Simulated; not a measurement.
# Moving the knobs of a GW run on SnO2 (Pnnm)

Aim: change settings of a G0W0 run on SnO2 (Pnnm) and see what moves.

Method: G0W0 on LDA, plane waves, PAW; PAW set soft_1.

Report form: the programs' logs are mostly left out.

## (1) The structure

Symmetry: Pnnm, No. 58, orthorhombic system. The conventional cell has a = 4.788 Å, b = 4.867 Å, c = 3.241 Å, α = 90.00°, β = 90.00°, γ = 90.00°. Nearest to Sn lie 6 O at 2.09 to 2.10 Å. Nearest to O lie 3 Sn at 2.09 to 2.10 Å. Farther neighbours and most contacts between anions are not listed.

The cell and positions are those that the Materials Project relaxed with its own functionals (PBE, PBE+U or r2SCAN), kept fixed. This is not the form that SnO2 usually takes at ambient conditions.

## (2) The base run: 4×4×4 mesh, 171 empty bands, screening to 100 eV, PAW set soft_1 files

Now the one-shot GW correction: screening in the RPA, then the self-energy of the levels asked for. This step takes PAW set soft_1 files.

Input file input.yaml:

```yaml
crystal:
  lattice:
    - [4.788004, 0.0, 0.0]
    - [0.0, 4.866582, 0.0]
    - [0.0, 0.0, 3.240898]
  atoms:
    - { symbol: Sn, position: [0.5, 0.5, 0.5] }
    - { symbol: Sn, position: [0.0, 0.0, 0.0] }
    - { symbol: O, position: [0.291855, 0.321042, 0.0] }
    - { symbol: O, position: [0.791855, 0.178958, 0.5] }
    - { symbol: O, position: [0.208145, 0.821042, 0.5] }
    - { symbol: O, position: [0.708145, 0.678958, 0.0] }
kpoints:
  mp_grid: { grid: [4, 4, 4] }
hamiltonian:
  xc: lda
  pseudopotentials: { kind: paw, paw: { folder: soft_1 }, xc_functional: pbe }
scf:
  occupations: { method: fixed }
gw:
  n_empty_bands: 171
  ecut_chi: 100
  qp_bands: [v2, c2]
  qp_kpoints: band_edges
  screening: { model: contour_deformation }
```

On the command line:

```bash
$ dft run input.yaml --threads 2 --pin off --max-ram 92160MiB --backend cuda --events-out ev --progress --plain --runs-dir out --devices 1 --max-vram 13GiB
```

Wall time 21 s (1 × NVIDIA H100 80GB HBM3 (shared by 6 runs) with 2 threads of AMD EPYC 7R13 (Zen 3), shared host); peak memory 1.3 GiB; 28 s of CPU time.

This step gave:

```yaml
bands_summed: 197
rpa_eps_infinity_on_this_mesh_eigenvalues: 5.444, 5.903, 5.936
plane_waves_in_the_screening_matrix: 177
q_points_in_the_mesh: 64
g0w0_gap_on_the_mesh: 1.874 eV
k_of_the_valence_top: 0, 0, 0
k_of_the_conduction_bottom: 0, 0, 0
starting_gap_on_the_mesh: 0.6843 eV
z_at_the_valence_top: 0.7285
z_at_the_conduction_bottom: 0.7927
least_direct_g0w0_gap_on_the_computed_points: 1.874 eV
```

The gap on the mesh goes from 0.68 eV to 1.87 eV, a correction of +1.19 eV. Between the two edge states, bare exchange in place of the xc potential would open the gap by 8.64 eV, and correlation takes back 7.46 eV.

## (3) Variant: potentials

Other atomic data (norm-conserving) test the pseudisation: the cutoff goes from 420 to 1142.88 eV, with the same valence electrons.

This step: G0W0 on LDA, plane waves, norm-conserving pseudopotentials.

input.yaml, as its differences from that of step 2:

```diff
@@ -16,3 +16,3 @@
   xc: lda
-  pseudopotentials: { kind: paw, paw: { folder: soft_1 }, xc_functional: pbe }
+  pseudopotentials: { kind: nc }
 scf:
```

Wall time 37 s (1 × NVIDIA H100 80GB HBM3 (shared by 6 runs) with 2 threads); peak memory 1.8 GiB; 60 s of CPU time.

The G0W0 gap on the mesh is 1.907 eV.

Against the base:

| setting | base | variant |
| --- | --- | --- |
| files | PAW set soft_1 | norm-conserving |

| quantity | variant | base |
| --- | --- | --- |
| starting gap on the mesh | 0.670 | 0.684 |
| G0W0 gap on the mesh | 1.907 | 1.874 |
| least direct G0W0 gap on the computed points | 1.907 | 1.874 |
| Z at the valence top | 0.726 | 0.728 |
| Z at the conduction bottom | 0.791 | 0.793 |

## (4) Variant: potentials

This step: G0W0 on LDA, plane waves, PAW.

input.yaml, as its differences from that of step 3:

```diff
@@ -16,3 +16,3 @@
   xc: lda
-  pseudopotentials: { kind: nc }
+  pseudopotentials: { kind: paw, source: dft }
 scf:
```

The job ended after 36 s (1 × NVIDIA H100 80GB HBM3 (shared by 6 runs) with 2 threads; peak memory 1.7 GiB; 52 s of CPU time).

The G0W0 gap on the mesh is 1.887 eV.

Against the base:

| setting | base | variant |
| --- | --- | --- |
| files | PAW set soft_1 | hard PAW |

| quantity | variant | base |
| --- | --- | --- |
| starting gap on the mesh | 0.685 | 0.684 |
| G0W0 gap on the mesh | 1.887 | 1.874 |
| least direct G0W0 gap on the computed points | 1.887 | 1.874 |
| Z at the valence top | 0.728 | 0.728 |
| Z at the conduction bottom | 0.792 | 0.793 |

## (5) Variant: frequency model

A plasmon pole stands in for the full frequency dependence of the screening; this run shows what that costs in accuracy.

This step: G0W0 on LDA, plane waves, PAW; PAW set soft_1.

input.yaml, as its differences from that of step 4:

```diff
@@ -16,3 +16,3 @@
   xc: lda
-  pseudopotentials: { kind: paw, source: dft }
+  pseudopotentials: { kind: paw, paw: { folder: soft_1 }, xc_functional: pbe }
 scf:
@@ -24,2 +24,2 @@
   qp_kpoints: band_edges
-  screening: { model: contour_deformation }
+  screening: { model: godby_needs }
```

The job ended after 26 s (1 × NVIDIA H100 80GB HBM3 (shared by 6 runs) with 2 threads; peak memory 1.3 GiB; 39 s of CPU time).

The G0W0 gap on the mesh is 1.950 eV.

Against the base:

| setting | base | variant |
| --- | --- | --- |
| frequency model | contour deformation | plasmon pole |

| quantity | variant | base |
| --- | --- | --- |
| starting gap on the mesh | 0.684 | 0.684 |
| G0W0 gap on the mesh | 1.950 | 1.874 |
| least direct G0W0 gap on the computed points | 1.950 | 1.874 |
| Z at the valence top | 0.781 | 0.728 |
| Z at the conduction bottom | 0.827 | 0.793 |

## (6) Summary of results

```
base            : 1.87 eV, 21 s
potentials      : 1.91 eV, 37 s
potentials      : 1.89 eV, 36 s
frequency model : 1.95 eV, 26 s
```

Potentials: the gap moves by +0.03 eV (the plane-wave cutoff goes from 420 to 1142.88 eV). Potentials: the gap moves by +0.01 eV (the plane-wave cutoff goes from 420 to 930 eV). Frequency model: the gap moves by +0.08 eV. All runs here use a coarse mesh and modest cutoffs; they test settings and are not final values. The 4×4×4 mesh is coarse for this cell (its supercell is 13 Å along the shortest edge). The RPA ε∞ on it, from the LDA start, is 5.44, 5.90 and 5.94; such meshes misread the long-range screening, most where the gap is narrow. The many-body steps are scalar-relativistic: spin-orbit coupling is not in them.

[Paths, hosts, dates, memory and timing lines, banners, echoed tables and standing remarks are left out of the program output.]

[Logs are printed without paths, hosts, clocks, repeated set-up lines and the standing remarks that a program may print on its own settings, such as how far it seeks lower states.]

[Runs of the session that timed out or met a known fault of the program may be left out.]

[Cells called generated may have been cut or substituted from an entry of the Crystallography Open Database or the Materials Project.]

[Hosts, paths, dates, database ids (printed as entryN), source tags and the programs' standing remarks are cut or masked in the printed files.]
